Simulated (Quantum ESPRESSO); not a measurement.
# Band extrema and thermoelectric coefficients of MgO

How do electrons and holes move in MgO? Find the band edges, their curvature and the transport coefficients against doping.

Program: Quantum ESPRESSO 7.5. Level of theory: DFT PBEsol, scalar-relativistic, plane waves, PseudoDojo stringent norm-conserving pseudopotentials. Results are calculated unless marked as measured.

## Step 1: The structure

Symmetry: P-6m2, No. 187, hexagonal system. Conventional cell: a = 2.938 Å, b = 2.938 Å, c = 2.680 Å, α = 90.00°, β = 90.00°, γ = 120.00°. Nearest to Mg lie 6 O at 2.16 Å. Nearest to O lie 6 Mg at 2.16 Å. Farther neighbours and most contacts between anions are not listed.

Coordinates:

```cif
data_structure
_symmetry_space_group_name_H-M 'P 1'
_symmetry_Int_Tables_number 1
_cell_length_a 2.9380
_cell_length_b 2.9380
_cell_length_c 2.6797
_cell_angle_alpha 90.000
_cell_angle_beta 90.000
_cell_angle_gamma 120.000
_cell_volume 20.03
loop_
_atom_site_label
_atom_site_type_symbol
_atom_site_fract_x
_atom_site_fract_y
_atom_site_fract_z
_atom_site_occupancy
Mg1 Mg 0.00000 0.00000 0.00000 1
O2 O 0.33333 0.66667 0.50000 1
```

## Step 2: A first look on a coarse mesh

A cheap first run: it tells metal from semiconductor and sets the mesh and the occupations of what follows.

The input, probe.in:

```
&control
   calculation = 'scf'
   prefix = 'x'
   outdir = './tmp'
   pseudo_dir = './pseudo'
   tprnfor = .true.
   tstress = .true.
   verbosity = 'high'
/
&system
   ibrav = 0
   nat = 2
   ntyp = 2
   ecutwfc = 92.0
   occupations = 'smearing'
   smearing = 'gaussian'
   degauss = 0.01
/
&electrons
   conv_thr = 1.0d-07
   mixing_beta = 0.7
   electron_maxstep = 100
/
ATOMIC_SPECIES
 Mg     24.3050  Mg.upf
 O      15.9990  O.upf
CELL_PARAMETERS angstrom
     2.938020952    0.000000000    0.000000000
    -1.469010476    2.544400781    0.000000000
     0.000000000    0.000000000    2.679680000
ATOMIC_POSITIONS crystal
 Mg     0.000000000   0.000000000   0.000000000
 O      0.333333333   0.666666667   0.500000000
K_POINTS automatic
 9 9 6 0 0 0
```

Command:

```console
$ OMP_NUM_THREADS=1 mpirun -n 4 pw.x -nk 4 -in probe.in > probe.out
```

The program printed:

```text
Program PWSCF v.7.5

     This program is part of the open-source Quantum ESPRESSO suite
     for quantum simulation of materials; please cite
         "P. Giannozzi et al., J. Phys.:Condens. Matter 21 395502 (2009);
         "P. Giannozzi et al., J. Phys.:Condens. Matter 29 465901 (2017);
         "P. Giannozzi et al., J. Chem. Phys. 152 154105 (2020);
     in publications or presentations arising from this work. More details at

     Message from routine setup:
     using ibrav=0 with symmetry is DISCOURAGED, use correct ibrav instead

     G-vector sticks info
     --------------------
     sticks:   dense  smooth     PW     G-vecs:    dense   smooth      PW
     Sum         769     769    241                16111    16111    2741

     Using Slab Decomposition

     bravais-lattice index     =            0
     lattice parameter (alat)  =       5.5521  a.u.
     unit-cell volume          =     135.1823 (a.u.)^3
     number of atoms/cell      =            2
     number of atomic types    =            2
     number of electrons       =        16.00
     number of Kohn-Sham states=           12
     kinetic-energy cutoff     =      92.0000  Ry
     charge density cutoff     =     368.0000  Ry
     scf convergence threshold =      1.0E-07
     mixing beta               =       0.7000
     number of iterations used =            8  plain     mixing
     Exchange-correlation= PBESOL
                           (   1   4  10   8   0   0   0)

     celldm(1)=   5.552055  celldm(2)=   0.000000  celldm(3)=   0.000000
     celldm(4)=   0.000000  celldm(5)=   0.000000  celldm(6)=   0.000000

     crystal axes: (cart. coord. in units of alat)
               a(1) = (   1.000000   0.000000   0.000000 )
               a(2) = (  -0.500000   0.866025   0.000000 )
               a(3) = (   0.000000   0.000000   0.912070 )

     reciprocal axes: (cart. coord. in units 2 pi/alat)
               b(1) = (  1.000000  0.577350 -0.000000 )
               b(2) = (  0.000000  1.154701  0.000000 )
               b(3) = (  0.000000 -0.000000  1.096407 )

     PseudoPot. # 1 for Mg read from file:
     ./pseudo/Mg.upf
     Pseudo is Norm-conserving, Zval = 10.0
     Using radial grid of 1510 points,  4 beta functions with:
                l(1) =   0
                l(2) =   0
                l(3) =   1
                l(4) =   1

     PseudoPot. # 2 for O  read from file:
     ./pseudo/O.upf
     Pseudo is Norm-conserving + core correction, Zval =  6.0
     Using radial grid of  936 points,  5 beta functions with:
                l(1) =   0
                l(2) =   0
                l(3) =   1
                l(4) =   1
                l(5) =   2

     atomic species   valence    mass     pseudopotential
     Mg               10.00    24.30500     Mg( 1.00)
     O                 6.00    15.99900     O ( 1.00)

     12 Sym. Ops. (no inversion) found

                                    s                        frac. trans.

      isym =  1     identity

 cryst.   s( 1) = (     1          0          0      )
                  (     0          1          0      )
                  (     0          0          1      )

 cart.    s( 1) = (  1.0000000  0.0000000  0.0000000 )
                  (  0.0000000  1.0000000  0.0000000 )
                  (  0.0000000  0.0000000  1.0000000 )

      isym =  2     180 deg rotation - cart. axis [0,1,0]

 cryst.   s( 2) = (    -1          0          0      )
                  (     1          1          0      )
                  (     0          0         -1      )

 cart.    s( 2) = ( -1.0000000  0.0000000  0.0000000 )
                  (  0.0000000  1.0000000  0.0000000 )
                  (  0.0000000  0.0000000 -1.0000000 )

      isym =  3     120 deg rotation - cryst. axis [0,0,1]

 cryst.   s( 3) = (     0          1          0      )
                  (    -1         -1          0      )
                  (     0          0          1      )

 cart.    s( 3) = ( -0.5000000 -0.8660254  0.0000000 )
                  (  0.8660254 -0.5000000  0.0000000 )
                  (  0.0000000  0.0000000  1.0000000 )

      isym =  4     120 deg rotation - cryst. axis [0,0,-1]

 cryst.   s( 4) = (    -1         -1          0      )
                  (     1          0          0      )
                  (     0          0          1      )

 cart.    s( 4) = ( -0.5000000  0.8660254  0.0000000 )
                  ( -0.8660254 -0.5000000  0.0000000 )
                  (  0.0000000  0.0000000  1.0000000 )

      isym =  5     180 deg rotation - cryst. axis [1,-1,0]

 cryst.   s( 5) = (     0         -1          0      )
[...]
cart.    s( 5) = (  0.5000000 -0.8660254  0.0000000 )
[...]
isym =  6     180 deg rotation - cryst. axis [2,1,0]

 cryst.   s( 6) = (     1          1          0      )
[...]
cart.    s( 6) = (  0.5000000  0.8660254  0.0000000 )
[...]
isym =  7     inv. 180 deg rotation - cart. axis [0,0,1]

 cryst.   s( 7) = (     1          0          0      )
[...]
cart.    s( 7) = (  1.0000000  0.0000000  0.0000000 )
[...]
isym =  8     inv. 180 deg rotation - cart. axis [1,0,0]

 cryst.   s( 8) = (    -1          0          0      )
[...]
cart.    s( 8) = ( -1.0000000  0.0000000  0.0000000 )
[...]
isym =  9     inv.  60 deg rotation - cryst. axis [0,0,1]

 cryst.   s( 9) = (    -1         -1          0      )
[...]
cart.    s( 9) = ( -0.5000000  0.8660254  0.0000000 )
[...]
isym = 10     inv.  60 deg rotation - cryst. axis [0,0,-1]

 cryst.   s(10) = (     0          1          0      )
[...]
cart.    s(10) = ( -0.5000000 -0.8660254  0.0000000 )
[...]
isym = 11     inv. 180 deg rotation - cryst. axis [0,1,0]

 cryst.   s(11) = (     1          1          0      )
                  (     0         -1          0      )
                  (     0          0          1      )

 cart.    s(11) = (  0.5000000  0.8660254  0.0000000 )
                  (  0.8660254 -0.5000000  0.0000000 )
                  (  0.0000000  0.0000000  1.0000000 )

      isym = 12     inv. 180 deg rotation - cryst. axis [1,1,0]

 cryst.   s(12) = (     0         -1          0      )
                  (    -1          0          0      )
                  (     0          0          1      )

 cart.    s(12) = (  0.5000000 -0.8660254  0.0000000 )
                  ( -0.8660254 -0.5000000  0.0000000 )
[...]
occupation numbers
[...]
k = 0.0000 0.3849 0.3655 (  2020 PWs)   bands (ev):

[...]
occupation numbers
[...]
k = 0.0000 0.3849-0.5482 (  2014 PWs)   bands (ev):

[...]
occupation numbers
[...]
k = 0.0000 0.5132 0.0000 (  1996 PWs)   bands (ev):

[...]
k = 0.0000 0.5132 0.1827 (  2007 PWs)   bands (ev):

[...]
k = 0.0000 0.5132 0.3655 (  2007 PWs)   bands (ev):

[...]
k = 0.0000 0.5132-0.5482 (  2002 PWs)   bands (ev):

[...]
k = 0.1111 0.1925 0.0000 (  2033 PWs)   bands (ev):

[...]
k = 0.1111 0.1925-0.5482 (  2010 PWs)   bands (ev):

[...]
k = 0.1111 0.3208-0.5482 (  2016 PWs)   bands (ev):

[...]
k = 0.1111 0.4491-0.5482 (  2020 PWs)   bands (ev):

[...]
k = 0.1111 0.5774-0.5482 (  2014 PWs)   bands (ev):

[...]
k = 0.2222 0.3849 0.1827 (  2018 PWs)   bands (ev):

[...]
k = 0.2222 0.3849 0.3655 (  2007 PWs)   bands (ev):

[...]
k = 0.2222 0.3849-0.5482 (  2022 PWs)   bands (ev):

[...]
k = 0.2222 0.5132 0.0000 (  2012 PWs)   bands (ev):

[...]
occupation numbers
[...]
k = 0.2222 0.5132 0.1827 (  2005 PWs)   bands (ev):

[...]
occupation numbers
[...]
k = 0.2222 0.5132 0.3655 (  2017 PWs)   bands (ev):

[...]
occupation numbers
[...]
k = 0.2222 0.5132-0.5482 (  2010 PWs)   bands (ev):

[...]
occupation numbers
[...]
k = 0.3333 0.5774 0.0000 (  2010 PWs)   bands (ev):

   -65.2487 -32.2596 -32.2526 -32.1346  -8.3741   4.0167   4.0307   7.7375
    16.0890  18.9515  19.1785  27.2008

     occupation numbers
     1.0000   1.0000   1.0000   1.0000   1.0000   1.0000   1.0000   1.0000
     0.0000   0.0000   0.0000   0.0000

          k = 0.3333 0.5774 0.1827 (  2013 PWs)   bands (ev):

   -65.2460 -32.2551 -32.2489 -32.1619  -8.2129   4.2881   4.2898   6.6952
    15.7126  18.9989  20.4968  23.9510

     occupation numbers
     1.0000   1.0000   1.0000   1.0000   1.0000   1.0000   1.0000   1.0000
     0.0000   0.0000   0.0000   0.0000

          k = 0.3333 0.5774 0.3655 (  2001 PWs)   bands (ev):

   -65.2405 -32.2463 -32.2416 -32.2163  -7.8602   4.8880   4.8925   4.9715
    14.6461  18.7061  21.5116  22.9328

     occupation numbers
     1.0000   1.0000   1.0000   1.0000   1.0000   1.0000   1.0000   1.0000
     0.0000   0.0000   0.0000   0.0000

          k = 0.3333 0.5774-0.5482 (  2010 PWs)   bands (ev):

   -65.2378 -32.2434 -32.2419 -32.2379  -7.6652   4.2097   5.2249   5.2546
    13.9627  18.1821  21.0418  22.3318

     occupation numbers
     1.0000   1.0000   1.0000   1.0000   1.0000   1.0000   1.0000   1.0000
     0.0000   0.0000   0.0000   0.0000

     the Fermi energy is     9.2283 ev

!    total energy              =    -151.80668035 Ry
     estimated scf accuracy    <       0.00000003 Ry
     smearing contrib. (-TS)   =      -0.00000000 Ry
     internal energy E=F+TS    =    -151.80668035 Ry

     The total energy is F=E-TS. E is the sum of the following terms:
     one-electron contribution =     -78.70280674 Ry
     hartree contribution      =      43.00626376 Ry
     xc contribution           =     -24.03281164 Ry
     ewald contribution        =     -92.07732573 Ry

     convergence has been achieved in   7 iterations

     Forces acting on atoms (cartesian axes, Ry/au):

     atom    1 type  1   force =     0.00000000    0.00000000    0.00000000
     atom    2 type  2   force =    -0.00000000   -0.00000000    0.00000000
     The non-local contrib.  to forces
     atom    1 type  1   force =     0.00000000    0.00000000    0.00000000
     atom    2 type  2   force =     0.00000000   -0.00000000    0.00000000
     The ionic contribution  to forces
     atom    1 type  1   force =    -0.00000001    0.00000000   -0.00000000
     atom    2 type  2   force =     0.00000001   -0.00000000    0.00000000
     The local contribution  to forces
     atom    1 type  1   force =     0.00000000   -0.00000000    0.00000000
     atom    2 type  2   force =     0.00000009   -0.00000005   -0.00000000
     The core correction contribution to forces
     atom    1 type  1   force =     0.00000000    0.00000000    0.00000000
     atom    2 type  2   force =    -0.00000000    0.00000000    0.00000000
     The Hubbard contrib.    to forces
     atom    1 type  1   force =     0.00000000    0.00000000    0.00000000
     atom    2 type  2   force =     0.00000000    0.00000000    0.00000000
     The SCF correction term to forces
     atom    1 type  1   force =    -0.00000000    0.00000000   -0.00000000
     atom    2 type  2   force =     0.00000000   -0.00000000   -0.00000000

     Total force =     0.000000     Total SCF correction =     0.000000

     Computing stress (Cartesian axis) and pressure

          total   stress  (Ry/bohr**3)                   (kbar)     P=      -38.41
  -0.00025767  -0.00000000   0.00000000          -37.90       -0.00        0.00
  -0.00000000  -0.00025767   0.00000000           -0.00      -37.90        0.00
   0.00000000   0.00000000  -0.00026801            0.00        0.00      -39.43

     kinetic stress (kbar)  65615.60     -0.00     -0.00
                               -0.00  65615.60      0.00
                                0.00      0.00  65699.96

     local   stress (kbar)  -4049.24      0.00     -0.00
                                0.00  -4049.24      0.00
                               -0.00      0.00 -16710.07

     nonloc. stress (kbar) -31473.06     -0.00      0.00
                               -0.00 -31473.06     -0.00
                                0.00     -0.00 -31506.15

     hartree stress (kbar)  13898.71      0.00      0.00
                                0.00  13898.71     -0.00
                                0.00     -0.00  19001.89

     exc-cor stress (kbar)  -6653.68     -0.00      0.00
                               -0.00  -6653.68     -0.00
                                0.00     -0.00  -6648.26

     corecor stress (kbar)  -1476.78      0.00     -0.00
                                0.00  -1476.78      0.00
                               -0.00      0.00  -1477.37

     ewald   stress (kbar) -35899.45     -0.00     -0.00
                               -0.00 -35899.45      0.00
                               -0.00      0.00 -28399.42

     hubbard stress (kbar)      0.00      0.00      0.00
                                0.00      0.00      0.00
                                0.00      0.00      0.00

     DFT-D   stress (kbar)      0.00      0.00      0.00
[...]
XDM     stress (kbar)      0.00      0.00      0.00
[...]
dft-nl  stress (kbar)      0.00      0.00      0.00
                                0.00      0.00      0.00
                                0.00      0.00      0.00

     TS-vdW  stress (kbar)      0.00      0.00      0.00
                                0.00      0.00      0.00
                                0.00      0.00      0.00

     MDB     stress (kbar)      0.00      0.00      0.00
                                0.00      0.00      0.00
                                0.00      0.00      0.00

     3D-RISM stress (kbar)      0.00      0.00      0.00
                                0.00      0.00      0.00
                                0.00      0.00      0.00

     Writing all to output data dir ./tmp/x.save/ :
     XML data file, charge density, pseudopotentials, collected wavefunctions

   JOB DONE.
```

Run time: 4.1 s. Hardware: 4 MPI ranks of Arm Neoverse V1, shared host; peak memory 0.08 GiB.

A gap read on the k-mesh alone can miss the band edges.

This step gave:

| Item | Value |
| --- | --- |
| free energy | -2065.4351 eV |
| energy per atom | -1032.7176 eV |
| volume per atom | 10.02 Å³ |
| pressure | -3.841 GPa |
| gap on the ground-state mesh | 2.934 eV |

The cell starts stretched (-3.8 GPa), and the mesh shows a gap of 2.93 eV.

(Continued in part 2 of 5.)

[Launcher and loader lines and one remark on files are left out of these logs.]

[Logs are printed without paths, hosts, clocks, repeated set-up lines and the standing remarks that a program may print on its own settings, such as how far it seeks lower states.]

[Hosts, paths, dates, database ids (printed as entryN), source tags and the programs' standing remarks are cut or masked in the printed files.]
